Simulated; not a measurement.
**TaC (Fm-3m): coupling and resistivity by level of theory**

Aim: compare λ and ρ(T) of TaC (Fm-3m) across functionals, potentials and cells.

Calculated with an electronic-structure code; DFT PBE, scalar-relativistic, plane waves, PAW; PAW set soft_1, in the first sound run; inputs show where later runs differ.

The experiments to compare with:

“Superconductivity and topological aspects of the rock-salt carbides NbC and TaC” (2020, arxiv:2006.02321) reports for TaC, by specific heat (pressed powder pellet): Sommerfeld coefficient γ (normal-state electronic specific-heat coefficient) 3.1 ± 0.8 mJ/(mol K²).

## (1) Starting point

Symmetry: Fm-3m, No. 225, cubic system. Conventional cell: a = 4.446 Å, b = 4.446 Å, c = 4.446 Å, α = 90.00°, β = 90.00°, γ = 90.00°. Ta has 6 C at 2.22 Å nearest. Nearest to C lie 6 Ta at 2.22 Å. Farther neighbours are not listed.

## (2) Relaxing cell and atoms

The structure is brought to rest under this functional.

Input file input.yaml:

```yaml
crystal:
  lattice:
    - [0.0, 2.223, 2.223]
    - [2.223, 0.0, 2.223]
    - [2.223, 2.223, 0.0]
  atoms:
    - { symbol: Ta, position: [0.0, 0.0, 0.0] }
    - { symbol: C, position: [0.5, 0.5, 0.5] }
kpoints:
  mp_grid: { grid: [12, 12, 12] }
hamiltonian:
  xc: pbe
  pseudopotentials: { kind: paw, paw: { folder: soft_1 } }
scf:
  occupations: { method: gaussian, width: 0.1 }
output:
  forces: true
  stress: true
  eigenvalues: true
relax:
  adjacent_minimum: "off"
  f_tol: 0.005
  max_steps: 80
  cell: { stress_tol: 0.05 }
```

Started as:

```sh
dft run input.yaml --threads 16 --pin off --max-ram 92160MiB --backend cuda --events-out ev --progress --plain --runs-dir out --max-vram 78GiB
```

Numbers of over 12 decimals in the logs are rounded to 6 here.

Log:

```text
[the first part of the log is left out]
  E_hartree    = 197.726072
  E_xc         = -369.203151
  E_vxc        = -292.925208  (∫ρ·V_xc dr)
  E_paw        = -8404.609719  (= ΣΔE_a)
  E_vpaw       = -110.726682  (= ΣTr[D̂ρ^β])
  E_aug_tail   = 0.000121  (compensation charges beyond the density's cutoff)
  E_ewald      = -1546.745241
  E_smearing   = -0.005119  (= −TS)
  E_closure    = -0.000000  (closes the sum)
  Σ components = -10185.373122   (vs F -10185.373122, Δ=0.00e0)
--- Forces (eV/Å), atoms counted from 1 ---
  atom   1  Ta     0.00000000     0.00000000    -0.00000000
  atom   2  C     -0.00000000     0.00000000    -0.00000000
  max |Σ_I F_I| component: 3.76e-29 eV/Å
--- Stress (GPa, compression-positive) ---
        0.026502       0.000000      -0.000000
        0.000000       0.026502       0.000000
       -0.000000      -0.000000       0.026502
  P = ⅓ Tr σ = 0.0265 GPa (0.265 kbar)
--- Band table (eV; the first three rows and the last of 72) ---
  k-point 0: bands = ["-49.1686", "-15.4199", "-15.4199", "-15.4199", "4.9119", "18.3216", "18.3216", "18.3216", "19.1230", "19.1230", "19.1230", "20.2768", "20.2768"]
  k-point 1: bands = ["-49.1657", "-15.4683", "-15.4248", "-15.4248", "5.1029", "17.3912", "17.7906", "17.7906", "18.8018", "18.8018", "19.6426", "21.5100", "21.5100"]
  k-point 2: bands = ["-49.1577", "-15.5982", "-15.4380", "-15.4380", "5.6503", "15.9400", "16.5974", "16.5974", "19.2563", "19.2563", "20.1311", "23.3582", "23.3582"]
  k-point 71: bands = ["-49.1106", "-15.8444", "-15.8444", "-15.6678", "7.8695", "14.3832", "14.6686", "14.6686", "21.2070", "21.2070", "23.6621", "24.4952", "25.8639"]
--- Relaxed structure (4 steps of the walk, 4 accepted, 1 SCFs on fresh bases) ---
  F+E_penalty+E_count = -10185.37312159 eV   max|allowed force component| = 2.551e-29 eV/Å   (the final SCF, on the basis selected at the relaxed cell)
  cell:  # Å, volume = 22.4151 Å³
    - [0, 2.237879, 2.237879]
    - [2.237879, 0, 2.237879]
    - [2.237879, 2.237879, 0]
  atoms:
    - { symbol: Ta, position: [0, 0, 0] }
    - { symbol: C, position: [0.5, 0.5, 0.5] }
```

The job ended after 2.6 s (1 × NVIDIA GB200 with 16 threads of Arm Neoverse V2, shared host; peak memory 1.1 GiB).

Relaxation path:

| step | energy less that of the first step (eV) | largest force component (eV/Å) | pressure (GPa) | volume (Å³) |
| --- | --- | --- | --- | --- |
| 1 | 0.0000 | 0.0000 | 6.80 | 21.97 |
| 2 | -0.0057 | 0.0000 | -3.53 | 22.66 |
| 3 | -0.0087 | 0.0000 | -0.11 | 22.42 |
| 4 | -0.0087 | 0.0000 | 0.00 | 22.42 |
| 5 | -0.0093 | 0.0000 | 0.03 | 22.42 |

The log counts 1 steps on a newly chosen plane-wave basis, not all of them marked here; energy and pressure can jump at such steps.

| conventional cell, symmetrised | before | after | change |
| --- | --- | --- | --- |
| a (Å) | 4.446 | 4.476 | +0.7 % |
| b (Å) | 4.446 | 4.476 | +0.7 % |
| c (Å) | 4.446 | 4.476 | +0.7 % |
| volume (Å³/atom) | 10.99 | 11.21 | +2.0 % |

Final coordinates:

```cif
data_structure
_symmetry_space_group_name_H-M 'P 1'
_symmetry_Int_Tables_number 1
_cell_length_a 3.1648
_cell_length_b 3.1648
_cell_length_c 3.1648
_cell_angle_alpha 60.000
_cell_angle_beta 60.000
_cell_angle_gamma 60.000
_cell_volume 22.42
loop_
_atom_site_label
_atom_site_type_symbol
_atom_site_fract_x
_atom_site_fract_y
_atom_site_fract_z
_atom_site_occupancy
Ta1 Ta 0.00000 0.00000 0.00000 1
C2 C 0.50000 0.50000 0.50000 1
```

This step gave:

```
pressure          : 0.02650 GPa
volume per atom   : 11.21 Å³/atom
metallic on mesh  : yes
gap on the k-mesh : 0 eV
```

The largest force is now zero by symmetry and the largest stress component 0.027 GPa.

## (3) Tight relaxation (LDA, PAW)

The cell is relaxed at this level, with tight thresholds.

This step: DFT LDA, scalar-relativistic, plane waves, PAW; PAW set soft_1.

Input file input.yaml:

```yaml
crystal:
  lattice:
    - [0.0, 2.2378791417, 2.2378791417]
    - [2.2378791417, 0.0, 2.2378791417]
    - [2.2378791417, 2.2378791417, 0.0]
  atoms:
    - { symbol: Ta, position: [0.0, 0.0, 0.0] }
    - { symbol: C, position: [0.5, 0.5, 0.5] }
kpoints:
  mp_grid: { grid: [12, 12, 12] }
hamiltonian:
  xc: lda
  pseudopotentials: { kind: paw, paw: { folder: soft_1 }, xc_functional: pbe }
scf:
  occupations: { method: methfessel_paxton, width: 0.2 }
output:
  forces: true
  stress: true
  eigenvalues: true
relax:
  adjacent_minimum: "off"
  f_tol: 0.001
  max_steps: 60
  cell: { stress_tol: 0.01 }
```

Log:

```text
[the first part of the log is left out]
  E_xc         = -367.236121
  E_vxc        = -294.435954  (∫ρ·V_xc dr)
  E_paw        = -8150.309193  (= ΣΔE_a)
  E_vpaw       = -116.186956  (= ΣTr[D̂ρ^β])
  E_aug_tail   = 0.000121  (compensation charges beyond the density's cutoff)
  E_ewald      = -1568.310951
  E_core_change = 0.321830  (= ΣΔE_core)
  E_smearing   = -0.003014  (= −TS)
  E_closure    = -0.000000  (closes the sum)
  Σ components = -9927.727360   (vs F -9927.727360, Δ=0.00e0)
[...]
--- Stress (GPa, compression-positive) ---
       -0.000958      -0.000000      -0.000000
       -0.000000      -0.000958       0.000000
       -0.000000      -0.000000      -0.000958
  P = ⅓ Tr σ = -0.0010 GPa (-0.010 kbar)
--- Band table (eV; the first three rows and the last of 72) ---
[...]
--- Relaxed structure (6 steps of the walk, 6 accepted, 2 SCFs on fresh bases) ---
[...]
cell:  # Å, volume = 21.5030 Å³
    - [0, 2.207106, 2.207106]
    - [2.207106, 0, 2.207106]
    - [2.207106, 2.207106, 0]
  atoms:
    - { symbol: Ta, position: [0, 0, 0] }
    - { symbol: C, position: [0.5, 0.5, 0.5] }
```

Wall time 3.5 s (1 × NVIDIA GB200 with 16 threads); peak memory 1.1 GiB.

Relaxation path:

| step | energy less that of the first step (eV) | largest force component (eV/Å) | pressure (GPa) | volume (Å³) |
| --- | --- | --- | --- | --- |
| 1 | 0.0000 | 0.0000 | -13.68 | 22.42 |
| 2 | -0.0243 | 0.0000 | 10.24 | 20.94 |
| 3 | -0.0412 | 0.0000 | -0.64 | 21.54 |
| 4 | -0.0414 | 0.0000 | -0.03 | 21.51 |
| 5 | -0.0414 | 0.0000 | 0.00 | 21.51 |
| 6 | -0.0404 | 0.0000 | -0.06 | 21.51 |
| 7 | -0.0404 | 0.0000 | 0.00 | 21.50 |
| 8 | -0.0404 | 0.0000 | 0.00 | 21.50 |

The log counts 2 steps on a newly chosen plane-wave basis, not all of them marked here; energy and pressure can jump at such steps.

| conventional cell, symmetrised | before | after | change |
| --- | --- | --- | --- |
| a (Å) | 4.476 | 4.414 | -1.4 % |
| b (Å) | 4.476 | 4.414 | -1.4 % |
| c (Å) | 4.476 | 4.414 | -1.4 % |
| volume (Å³/atom) | 11.21 | 10.75 | -4.1 % |

The relaxed structure:

```xyz
2
Lattice="0.0000 2.2071 2.2071 2.2071 0.0000 2.2071 2.2071 2.2071 0.0000" Properties=species:S:1:pos:R:3 pbc="T T T"
Ta    0.0000    0.0000    0.0000
C     2.2071    2.2071    2.2071
```

This step gave:

```
pressure        : -9.58e-4 GPa
volume per atom : 10.75 Å³/atom
```

The largest force is now zero by symmetry and the largest stress component 9.6e-4 GPa, small enough for phonons.

(Continued in part 2 of 5.)

[Logs are printed without paths, hosts, clocks, repeated set-up lines and the standing remarks that a program may print on its own settings, such as how far it seeks lower states.]

[Hosts, paths, dates, database ids (printed as entryN), source tags and the programs' standing remarks are cut or masked in the printed files.]
